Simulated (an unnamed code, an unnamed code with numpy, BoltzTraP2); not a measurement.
# Strain and the band edges of WN2, part 2 of 2

Wanted: volume and shear deformation potentials of WN2, with elastic constants from the same runs. The cell was relaxed beforehand at this level; its volume lies 3.5 % under that of the starting entry.

unnamed code; DFT LDA, scalar-relativistic, plane waves, PAW.

So far. Step 5 (Strained cell: uniform, -0.5 %): The pressure is 6.35 GPa.

**9. Strained cell: along z, -0.5 %**

The same strain reversed: the difference of the two runs gives the linear term.

The cell differs from the one that the last finished run ended in (c 3.887 → 3.848 Å).

input.yaml reads:

```yaml
crystal:
  lattice:
    - [2.8778287656, 0.0, 0.0]
    - [-1.4389143828, 2.4922728187, 0.0]
    - [0.0, 0.0, 3.847904216]
  atoms:
    - { symbol: W, position: [0.6666666667, 0.3333333333, 0.5] }
    - { symbol: "N", position: [0.0, 0.0, 0.8195116469] }
    - { symbol: "N", position: [0.0, 0.0, 0.1804883531] }
kpoints:
  mp_grid: { grid: [9, 9, 6] }
hamiltonian:
  xc: lda
scf:
  occupations: { method: gaussian, width: 0.01 }
  n_extra_bands: 7
output:
  forces: true
  stress: true
  eigenvalues: true
  eigenstates:
    kpoints:
      - [0.464243394, 0.267878303, 0.5]
      - [-0.267878303, -0.267878303, 0.5]
      - [-0.267878303, -0.464243394, 0.5]
      - [0.0, 0.0, 0.0]
      - [0.333333333, 0.333333333, 0.0]
      - [0.333333333, 0.333333333, 0.5]
  write_potential: true
  volumetric_format: npy
relax:
  adjacent_minimum: "off"
  f_tol: 0.002
  max_steps: 30
```

Launch:

```
> dft run input.yaml --threads 2 --pin off --max-ram 5120MiB --backend cpu --events-out ev --progress --plain --runs-dir out
```

Numbers of over 12 decimals in the logs are rounded to 6 here.

Log:

```text
[...]
Crystal: 3 atoms, lattice volume = 27.598 Å³
Basis set: ecut = 420 eV, 529 PW (Γ)
Bands: 19, of which v1, the nominal top of the filled ones, is band 12 counted from 1 (11 counted from 0)
Symmetry: 12 space group operations
[...]
k-points: 48 of 486 (time reversal used)
[...]
k-point 47: bands = [... 8 lower, 11.8399, 14.4022, 14.5208, 18.2832, 20.1368, 20.1792, 22.7118, 24.1904, ... 3 higher]
--- Relaxed structure (4 steps of the walk, 4 accepted, 0 SCFs on fresh bases) ---
  F+E_penalty+E_count = -10879.19327382 eV   max|allowed force component| = 8.863e-5 eV/Å
  atoms:
    - { symbol: W, position: [0.666667, 0.333333, 0.500000] }
    - { symbol: N, position: [-2.4671622770704488e-17, 0, 0.819225] }
    - { symbol: N, position: [-2.4671622770704488e-17, 0, 0.180775] }
[key lines of the parts left out:]
SCF converged after 6 iterations
Free energy (F): -10879.193274 eV
Fermi energy:    18.921613 eV
P = ⅓ Tr σ = 2.5834 GPa (25.834 kbar)
```

Elapsed: 4.6 s, on 2 threads of Arm Neoverse V2, shared host; peak memory 0.3 GiB.

From the run's Fermi level; bands 1 to 12 are filled. Levels at the listed points:

```
     k1       k2   k3  band 10 (eV)  band 11 (eV)  band 12 (eV)  band 13 (eV)  band 14 (eV)  band 15 (eV)
 0.4642   0.2679  0.5        -5.705        -3.177         -1.22        0.6406         2.902         3.753
-0.2679  -0.2679  0.5        -5.705        -3.177         -1.22        0.6406         2.902         3.753
-0.2679  -0.4642  0.5        -5.705        -3.177         -1.22        0.6406         2.902         3.753
      0        0    0        -2.836        -2.836        -1.977        0.6523        0.6523         2.969
 0.3333   0.3333    0        -6.911        -2.162         -1.39        0.6384         4.373         4.431
 0.3333   0.3333  0.5        -4.519        -4.401       -0.6384         1.215         1.258          3.79
```

**10. Deformation potentials**

Levels of different cells share no zero. Differences between bands need none; single edges are taken against the potential at the nuclei and a deep semicore band.

This step: DFT LDA, scalar-relativistic, plane waves, PAW (unnamed code with numpy post-processing).

Numbers from this step:

```yaml
modulus_for_uniform_scaling_voigt: 408.6 GPa
conduction_volume_potential: -2.12 eV, from the deepest semicore band
valence_volume_potential: 1.096 eV, from the deepest semicore band
longitudinal_constants: 642, 642, 1065 GPa, along x, y and z of the run's Cartesian frame, ions relaxed
effective_acoustic_potentials: 5.41, 2.32 eV, electrons and holes, as the scattering model takes them: the volume part, with a shear part where a uniaxial potential or b and d were obtained; below cubic symmetry the r.m.s. over the strain directions that were run, each counted once
bulk_modulus: 386.9 GPa
volume_deformation_potential_of_the_gap: -3.216 eV, dE_gap/dlnV
pressure_coefficient_of_the_gap: 4 meV/GPa
```

Central differences at +-0.005; hydro per unit volume strain; mean over a degenerate set; potential at the nuclei: smooth potential under a Gaussian of 0.2 Å, mean over atoms; neither reference gives absolute potentials. Deformation, by row:

```
strain        band             point  kx (Å⁻¹)  ky (Å⁻¹)  kz (Å⁻¹)  dE/d(strain), from the electrostatic potential at the nuclei (eV)  the same from the deepest semicore band (eV)  lowest branch less the mean (eV)  highest branch less the mean (eV)
 hydro  conduction  (0.27,0.27,-0.5)     -1.17         0    -0.812                                                             -3.591                                         -2.12                                 -                                  -
 hydro  conduction                 Γ         0         0         0                                                             -0.193                                         1.278                                 0                                  0
 hydro  conduction                 K    -1.456         0         0                                                             -1.277                                         0.194                                 -                                  -
 hydro     valence                 H    -1.456         0    -0.812                                                             -0.375                                         1.096                                 -                                  -
    xx  conduction  (0.27,0.27,-0.5)     -1.17         0    -0.812                                                              0.342                                         1.511                                 -                                  -
    xx  conduction  (0.27,0.27,-0.5)    -0.585    -1.013    -0.812                                                                 -1                                          0.17                                 -                                  -
    xx  conduction                 Γ         0         0         0                                                               1.95                                          3.12                            -7.518                              7.518
    xx  conduction                 K    -1.456         0         0                                                             -6.294                                        -5.124                                 -                                  -
    xx     valence                 H    -1.456         0    -0.812                                                             -1.176                                        -0.007                                 -                                  -
    zz  conduction  (0.27,0.27,-0.5)     -1.17         0    -0.812                                                             -9.685                                        -7.601                                 -                                  -
    zz  conduction                 Γ         0         0         0                                                               -4.5                                        -2.416                                 0                                  0
    zz  conduction                 K    -1.456         0         0                                                              8.729                                         10.81                                 -                                  -
    zz     valence                 H    -1.456         0    -0.812                                                              1.193                                         3.277                                 -                                  -
```

One per cent more volume, by uniform scaling, moves the gap of 1.23 eV by -32 meV.

**11. Results**

```yaml
modulus_for_uniform_scaling_voigt: 408.6 GPa
conduction_volume_potential: -2.12 eV, from the deepest semicore band
valence_volume_potential: 1.096 eV, from the deepest semicore band
longitudinal_constants: 642, 642, 1065 GPa, along x, y and z of the run's Cartesian frame, ions relaxed
effective_acoustic_potentials: 5.41, 2.32 eV, electrons and holes, as the scattering model takes them: the volume part, with a shear part where a uniaxial potential or b and d were obtained; below cubic symmetry the r.m.s. over the strain directions that were run, each counted once
bulk_modulus: 386.9 GPa
volume_deformation_potential_of_the_gap: -3.216 eV, dE_gap/dlnV
pressure_coefficient_of_the_gap: 4 meV/GPa
```

What this shows: The gap changes by -3.22 eV per unit of uniform volume strain, and by 4 meV per GPa of hydrostatic pressure. Uniform shrinking of the cell opens the gap. Pressure strains the axes unevenly, so the pressure coefficient follows from the strain along each axis and is not the volume potential over the bulk modulus. Differences between bands need no reference. Shifts of a single edge depend on the reference, and neither one used here is absolute. The order of the valleys is fragile: by their volume potentials in LDA the Γ valley drops below the k = (0.27, 0.27, -0.5) valley at a volume change of about -1.1 %. Spin–orbit coupling is left out, which can shift and split bands of the heavier elements. Below cubic symmetry pressure strains the axes unequally, so the pressure coefficient is built from the potentials along the axes and differs from −a/B.

[Launcher and loader lines and one remark on files are left out of these logs.]

[Logs are printed without paths, hosts, clocks, repeated set-up lines and the standing remarks that a program may print on its own settings, such as how far it seeks lower states.]

[Hosts, paths, dates, database ids (printed as entryN), source tags and the programs' standing remarks are cut or masked in the printed files.]
